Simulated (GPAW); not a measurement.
**Cost against accuracy in the optics of CdSe**

How far do the settings move the optical read-outs of CdSe?

Method: DFT, LDA, plane-wave PAW (GPAW data sets), scalar-relativistic, RPA, optical limit, in GPAW 26.7.0.

## (1) The starting structure

Symmetry: F-43m, No. 216, cubic system. Conventional cell: a = 6.141 Å, b = 6.141 Å, c = 6.141 Å, α = 90.00°, β = 90.00°, γ = 90.00°. Nearest to Cd lie 4 Se at 2.66 Å. Se has 4 Cd at 2.66 Å nearest. Farther neighbours and most contacts between anions are not listed.

## (2) Ground state

First the ground state: is it a metal or has it a gap?

This step: DFT, LDA, plane-wave PAW (GPAW data sets), scalar-relativistic, ground state (GPAW 26.7.0).

gs.py reads:

```python
from ase import Atoms
from ase.dft.bandgap import bandgap
from gpaw import GPAW, PW, FermiDirac

atoms = Atoms(['Cd', 'Se'],
              cell=[[0.000000000000, 3.070271198600, 3.070271198600],
                    [3.070271198600, 0.000000000000, 3.070271198600],
                    [3.070271198600, 3.070271198600, 0.000000000000]],
              scaled_positions=[[0.000000000000, 0.000000000000, 0.000000000000],
                                [0.250000000000, 0.250000000000, 0.250000000000]],
              pbc=[True, True, True])
atoms.calc = GPAW(mode=PW(500), xc='LDA', kpts={'size': (6, 6, 6), 'gamma': True},
                  occupations=FermiDirac(0.05), maxiter=150, txt='gs.txt')
print('energy (eV)', atoms.get_potential_energy())
print('Fermi level (eV)', atoms.calc.get_fermi_level())
print('valence electrons', atoms.calc.get_number_of_electrons())
print('gap (eV)', bandgap(atoms.calc, output=None)[0])
print('direct gap (eV)', bandgap(atoms.calc, direct=True, output=None)[0])
atoms.calc.write('gs.gpw')
```

Run with:

```
> OMP_NUM_THREADS=1 python gs.py
```

Numbers of over 12 decimals in the logs are rounded to 6 here.

The program printed:

```text
__  _  _
 | _ |_)|_||  |
 |__||  | ||/\| - 26.7.0

Versions:
  Python: 3.12.14
  ASE:    3.29.0
  Numpy:  2.5.5
  Scipy:  1.18.1
  Libxc:  7.0.0

Input parameters:
  mode=PW(ecut=500.0),
  kpts=MonkhorstPack(size=(6, 6, 6), gamma=True),
  maxiter=150,
  occupations=Occupations(name='fermi-dirac', width=0.05, fixmagmom=False),
  xc=XC(name='LDA')

Diagonalizing LCAO Hamiltonian
Converting LCAO to pw mode

            Se
[...]
|          1 |        -4.778 |     2.000 |
|          2 |        -4.778 |     2.000 |
[...]
|         11 |         8.798 |     0.000 |
|         12 |         8.798 |     0.000 |

Gap: 0.267 eV
Transition (v -> c):
  (s=0, k=0, n=8, [0.00, 0.00, 0.00]) -> (s=0, k=0, n=9, [0.00, 0.00, 0.00])
No difference between direct/indirect transitions

--- standard output ---
energy (eV) -6.917563
Fermi level (eV) 3.189118
valence electrons 18.0
gap (eV) 0.266928
direct gap (eV) 0.266928
[key lines of the parts left out:]
Converged in 9 steps
Free energy:      -6.917773
dipole moment: (-23.587708, -23.587708, -23.587708)  # |e|*Ang
```

Wall time 5.5 s (1 thread of Arm Neoverse V2, shared host); peak memory 0.14 GiB.

Read-outs, printed or worked out from the files:

- energy: -6.918 eV
- Fermi energy: 3.189 eV
- gap on the k-mesh: 0.2669 eV
- direct gap on the mesh: 0.2669 eV
- electrons: 18

There is a gap, 0.27 eV on this mesh (points off the mesh can give less), so no carriers' term is needed.

## (3) Bands for the response

The response needs many more empty bands than the density does.

This step: DFT, LDA, plane-wave PAW (GPAW data sets), scalar-relativistic, bands at fixed density (GPAW 26.7.0).

nscf.py reads:

```python
from ase.dft.bandgap import bandgap
from gpaw import GPAW, FermiDirac

calc = GPAW('gs.gpw').fixed_density(kpts={'size': (16, 16, 16), 'gamma': True}, nbands=44, convergence={'bands': 38},
                                    occupations=FermiDirac(0.001), txt='nscf.txt')
print('gap (eV)', bandgap(calc, output=None)[0])
print('direct gap (eV)', bandgap(calc, direct=True, output=None)[0])
print('top band over the Fermi level (eV)', min(calc.get_eigenvalues(kpt=k)[37] for k in range(len(calc.get_ibz_k_points()))) - calc.get_fermi_level())
calc.write('full.gpw', mode='all')
```

Run with:

```
> OMP_NUM_THREADS=1 python nscf.py
```

The program printed:

```text
Diagonalizing LCAO Hamiltonian
Converting LCAO to pw mode
convergence criteria:
- Maximum integral of absolute [eigenst]ate change: 4e-08 eV^2 / valence electron
maximum number of iterations: 150

SCF iterations
|iter     |      energy | eigst |  dens |
|iter:   1||             | +3.65 |       |
|iter:   2||             | +2.18 |       |
|iter:   3||             | +1.22 |       |
[...]
|iter:  14||             | -6.69 |       |
|iter:  15||             | -7.18 |       |
|iter:  16||             | -7.62c|       |
SCF steps: 16
  __  _  _
 | _ |_)|_||  |
 |__||  | ||/\| - 26.7.0

Versions:
  Python: 3.12.14
  ASE:    3.29.0
  Numpy:  2.5.5
  Scipy:  1.18.1
  Libxc:  7.0.0

Input parameters:
  mode=PW(ecut=500.0),
  convergence={'bands': 38},
  gpts=array([24, 24, 24]),
  kpts=MonkhorstPack(size=(16, 16, 16), gamma=True),
  maxiter=150,
  nbands=44,
  occupations=Occupations(name='fermi-dirac', width=0.001, fixmagmom=False),
  parallel={},
  xc=XC(name='LDA')

--- standard output ---
gap (eV) 0.266928
direct gap (eV) 0.266928
top band over the Fermi level (eV) 30.920198
```

It took 3.6 min on 1 thread; peak memory 0.34 GiB.

## (4) Dielectric function, RPA

Local fields let the induced charge screen the field inside the cell, which as a rule lowers ε, most along directions where the density is uneven.

This step: DFT, LDA, plane-wave PAW (GPAW data sets), scalar-relativistic, RPA, optical limit (GPAW 26.7.0).

df.py reads:

```python
from gpaw.response.df import DielectricFunction

df = DielectricFunction('full.gpw', frequencies={'type': 'nonlinear', 'domega0': 0.03, 'omega2': 8},
                        ecut=30,
                        eta=0.2,
                        nbands=38,
                        txt='df.txt')
for direction in ['x']:
    df.get_dielectric_function(xc='RPA', direction=direction, filename=f'df_{direction}.csv')
```

Run with:

```
> OMP_NUM_THREADS=1 python df.py
```

The program printed:

```text
Using integrator: PointIntegrator
NonLinearFrequencyDescriptor(from 0.000 to 47.253 eV, 458 points)
Nonperiodic BCs:  [False False False]
Using integrator: PointIntegrator
NonLinearFrequencyDescriptor(from 0.000 to 47.253 eV, 458 points)
Nonperiodic BCs:  [False False False]

Calculating chi0 body with:
    Ground state adapter containing:
    Number of spins: 1
    Number of kpoints: 4096
    Number of irreducible kpoints: 145
    Number of completely occupied states: 9
    Number of partially occupied states: 9

    Linear response parametrization:
    q_c: [0.0, 0.0, 0.0]
[...]
Calculating chi0 optical extensions with:
    Ground state adapter containing:
    Number of spins: 1
    Number of kpoints: 4096
    Number of irreducible kpoints: 145
    Number of completely occupied states: 9
    Number of partially occupied states: 9

    Linear response parametrization:
    Number of frequency points: 458
    Planewave cutoff: 30.0
    Number of bands: 38
    Number of planewaves: 15
    Broadening (eta): 0.2
Integrating chi0 head and wings.

Symmetries of q_c:
    Direct symmetries (Uq -> q): 24
    Indirect symmetries (TUq -> q): 24
In total 48 allowed symmetries.

145 groups of equivalent kpoints. 96.4599609375% reduction.

Integral kind: spectral function wings
```

Wall time 22 s (1 thread); peak memory 0.25 GiB.

Numbers from this step:

```
electronic dielectric constant ε∞, mean over x, y and z (by symmetry where fewer were run) : 11.90
```

The Im ε, E ∥ x has structure finer than the step of the table below, so its rows give means over 0.5 eV, whole bins alone (the curve runs from 0 to 19.9 eV). Peaks (eV: height): 0.27: 3.61, 3.06: 6.35, 5.12: 7.03, 6.66: 4.99.

Sum at mesh points, not converged in k; values under the direct gap are tails of Lorentzian lines. Im ε, E ∥ x against photon energy; means over each step:

```csv
photon energy (eV),"Im ε, E ∥ x"
0.5,2.44
1.0,2.31
1.5,2.63
2.0,3.12
2.5,4.25
3.0,6.02
3.5,5.52
4.0,4.98
4.5,5.12
5.0,6.77
5.5,5.86
6.0,4.52
6.5,4.63
7.0,4.85
7.5,4.51
8.0,3.42
8.5,2.43
9.0,1.80
9.5,1.52
10.0,1.38
10.5,1.33
11.0,1.22
11.5,1.04
12.0,0.858
12.5,0.773
13.0,0.737
13.5,0.736
14.0,0.818
14.5,0.710
15.0,0.589
15.5,0.523
16.0,0.504
16.5,0.502
17.0,0.523
17.5,0.471
18.0,0.401
18.5,0.389
19.0,0.415
19.5,0.440
```

## (5) Tetrahedron sum

Another way to do the sum over the zone.

df.py, as its differences from that of step 4:

```diff
@@ -6,2 +6,3 @@
                         nbands=38,
+                        integrationmode='tetrahedron integration',
                         txt='df.txt')
```

Run with:

```
> OMP_NUM_THREADS=1 python df.py
```

The program printed:

```text
Using integrator: TetrahedronIntegrator
NonLinearFrequencyDescriptor(from 0.000 to 47.253 eV, 458 points)
Nonperiodic BCs:  [False False False]
Using integrator: TetrahedronIntegrator
NonLinearFrequencyDescriptor(from 0.000 to 47.253 eV, 458 points)
Nonperiodic BCs:  [False False False]

Calculating chi0 body with:
    Ground state adapter containing:
    Number of spins: 1
    Number of kpoints: 4096
    Number of irreducible kpoints: 145
    Number of completely occupied states: 9
    Number of partially occupied states: 9

    Linear response parametrization:
[...]
Calculating chi0 optical extensions with:
    Ground state adapter containing:
    Number of spins: 1
    Number of kpoints: 4096
    Number of irreducible kpoints: 145
    Number of completely occupied states: 9
    Number of partially occupied states: 9

    Linear response parametrization:
    Number of frequency points: 458
    Planewave cutoff: 30.0
    Number of bands: 38
    Number of planewaves: 15
    Broadening (eta): 0.2
Integrating chi0 head and wings.

Symmetries of q_c:
    Direct symmetries (Uq -> q): 24
    Indirect symmetries (TUq -> q): 24
In total 48 allowed symmetries.

145 groups of equivalent kpoints. 96.4599609375% reduction.
```

Elapsed: 26 s, on 1 thread; peak memory 0.26 GiB.

Numbers from this step:

```
electronic dielectric constant ε∞, mean over x, y and z (by symmetry where fewer were run) : 11.54
```

The tetrahedron sum gives smoother curves; where it departs from the point sum, at least one of the two isn't converged on this mesh.

The Im ε has structure finer than the step of the table below, so its rows give means over 0.5 eV, whole bins alone (the curve runs from 0 to 19.9 eV). Peaks (eV: height): base run 0.27: 3.61, 3.06: 6.35, 5.12: 7.03, 6.66: 4.99; tetrahedron sum 0.85: 5.52, 3.14: 6.32, 5.08: 6.94.

The runs together. Table of Im ε by photon energy; means over each step:

```csv
photon energy (eV),base run,tetrahedron sum
0.5,2.44,3.23
1.0,2.31,5.08
1.5,2.63,3.81
2.0,3.12,3.42
2.5,4.25,4.19
3.0,6.02,5.96
3.5,5.52,5.88
4.0,4.98,5.16
4.5,5.12,5.26
5.0,6.77,6.65
5.5,5.86,5.99
6.0,4.52,4.58
6.5,4.63,4.62
7.0,4.85,4.82
7.5,4.51,4.56
8.0,3.42,3.43
8.5,2.43,2.45
9.0,1.80,1.82
9.5,1.52,1.54
10.0,1.38,1.39
10.5,1.33,1.34
11.0,1.22,1.22
11.5,1.04,1.05
12.0,0.858,0.867
12.5,0.773,0.776
13.0,0.737,0.737
13.5,0.736,0.733
14.0,0.818,0.822
14.5,0.710,0.710
15.0,0.589,0.587
15.5,0.523,0.539
16.0,0.504,0.515
16.5,0.502,0.498
17.0,0.523,0.524
17.5,0.471,0.465
18.0,0.401,0.408
18.5,0.389,0.387
19.0,0.415,0.413
19.5,0.440,0.443
```

ε∞ goes from 11.9 to 11.5, at about the same cost with the bands' step included (this step alone took 26 s, against 22 s).

## (6) Local-field cutoff, 20 eV

Local fields come from the short-wavelength part of the response; the cutoff sets how many plane waves describe it.

df.py reads:

```python
from gpaw.response.df import DielectricFunction

df = DielectricFunction('full.gpw', frequencies={'type': 'nonlinear', 'domega0': 0.03, 'omega2': 8},
                        ecut=20,
                        eta=0.2,
                        nbands=38,
                        txt='df.txt')
for direction in ['x']:
    df.get_dielectric_function(xc='RPA', direction=direction, filename=f'df_{direction}.csv')
```

Run with:

```
> OMP_NUM_THREADS=1 python df.py
```

The program printed:

```text
Using integrator: PointIntegrator
NonLinearFrequencyDescriptor(from 0.000 to 47.253 eV, 458 points)
Nonperiodic BCs:  [False False False]
Using integrator: PointIntegrator
NonLinearFrequencyDescriptor(from 0.000 to 47.253 eV, 458 points)
Nonperiodic BCs:  [False False False]

Calculating chi0 body with:
    Ground state adapter containing:
    Number of spins: 1
    Number of kpoints: 4096
    Number of irreducible kpoints: 145
    Number of completely occupied states: 9
    Number of partially occupied states: 9

    Linear response parametrization:
    q_c: [0.0, 0.0, 0.0]
[...]
Calculating chi0 optical extensions with:
    Ground state adapter containing:
    Number of spins: 1
    Number of kpoints: 4096
    Number of irreducible kpoints: 145
    Number of completely occupied states: 9
    Number of partially occupied states: 9

    Linear response parametrization:
    Number of frequency points: 458
    Planewave cutoff: 20.0
    Number of bands: 38
    Number of planewaves: 15
    Broadening (eta): 0.2
Integrating chi0 head and wings.

Symmetries of q_c:
    Direct symmetries (Uq -> q): 24
    Indirect symmetries (TUq -> q): 24
In total 48 allowed symmetries.

145 groups of equivalent kpoints. 96.4599609375% reduction.

Integral kind: spectral function wings
```

It took 22 s on 1 thread; peak memory 0.25 GiB.

Read-outs, printed or worked out from the files:

| Property | Result |
| --- | --- |
| electronic dielectric constant ε∞, mean over x, y and z (by symmetry where fewer were run) | 11.90 |

The local-field cutoff is low, so local fields may not be converged.

The Im ε has structure finer than the step of the table below, so its rows give means over 1 eV, whole bins alone (the curve runs from 0 to 19.9 eV). Peaks (eV: height): base run 0.3: 3.61, 3.1: 6.35, 5.1: 7.03, 6.7: 4.99; local-field cutoff, 20 eV 0.3: 3.61, 3.1: 6.35, 5.1: 7.03, 6.7: 4.99.

The runs together. The Im ε by photon energy; means over each step:

```csv
photon energy (eV),base run,"local-field cutoff, 20 eV"
1,2.26,2.26
2,3.18,3.18
3,5.63,5.63
4,5.00,5.00
5,6.32,6.32
6,4.71,4.71
7,4.83,4.83
8,3.45,3.45
9,1.83,1.83
10,1.40,1.40
11,1.22,1.22
12,0.872,0.872
13,0.736,0.736
14,0.788,0.788
15,0.592,0.592
16,0.507,0.507
17,0.511,0.511
18,0.411,0.411
19,0.412,0.412
```

ε∞ stays at 11.9, at about the same cost with the bands' step included (this step alone took 22 s, against 22 s).

## (7) The ladder

Times include the step that made the bands; memory is that of the last step alone.

Times are for 1 thread of Arm Neoverse V2, shared host. Results by setting:

```csv
no.,run,"electronic dielectric constant ε∞, mean over x, y and z (by symmetry where fewer were run)",time,memory (GiB)
1,"dielectric function, RPA",11.90,4 min,0.25
2,tetrahedron sum,11.54,4 min,0.26
3,"local-field cutoff, 20 eV",11.90,3.9 min,0.25
```

## (8) What came out

```yaml
electronic_dielectric_constant_eps_infinity_mean_over_x_y_and_z_by_symmetry_where_fewer_were_run_rpa: 11.9
```

**Reading.** ε∞ moves most in “tetrahedron sum” (-3 %). It changes by under 1 % in “local-field cutoff, 20 eV”. On the mesh the gap is 0.27 eV and the least direct gap 0.27 eV. Across the runs of step 7 the electronic dielectric constant ε∞, mean over x, y and z (by symmetry where fewer were run) runs from 11.5 (tetrahedron sum) to 11.9 (dielectric function, RPA). Excitons and phonon-assisted transitions are missing; LDA gaps are as a rule too small, which pulls the onset down and ε∞ up. The gap is small and seen on the mesh alone; bands may touch between the points, and no carriers' term was added. In this version of GPAW the matrix elements of the optical limit are incomplete, which can lower ε − 1 by up to a tenth where first-row anions or d states rule, and shift it by more in d metals. In the base run the sum runs over mesh points 0.11 Å⁻¹ apart with no interpolation, so peaks are partly noise of the mesh; over so small a direct gap single mesh points weigh heavily, so ε∞, n and their changes from run to run can be far off.

[Machine, clock and banner lines and Python warnings are left out of the logs.]

[Logs are printed without paths, hosts, clocks, repeated set-up lines and the standing remarks that a program may print on its own settings, such as how far it seeks lower states.]

[Hosts, paths, dates, database ids (printed as entryN), source tags and the programs' standing remarks are cut or masked in the printed files.]
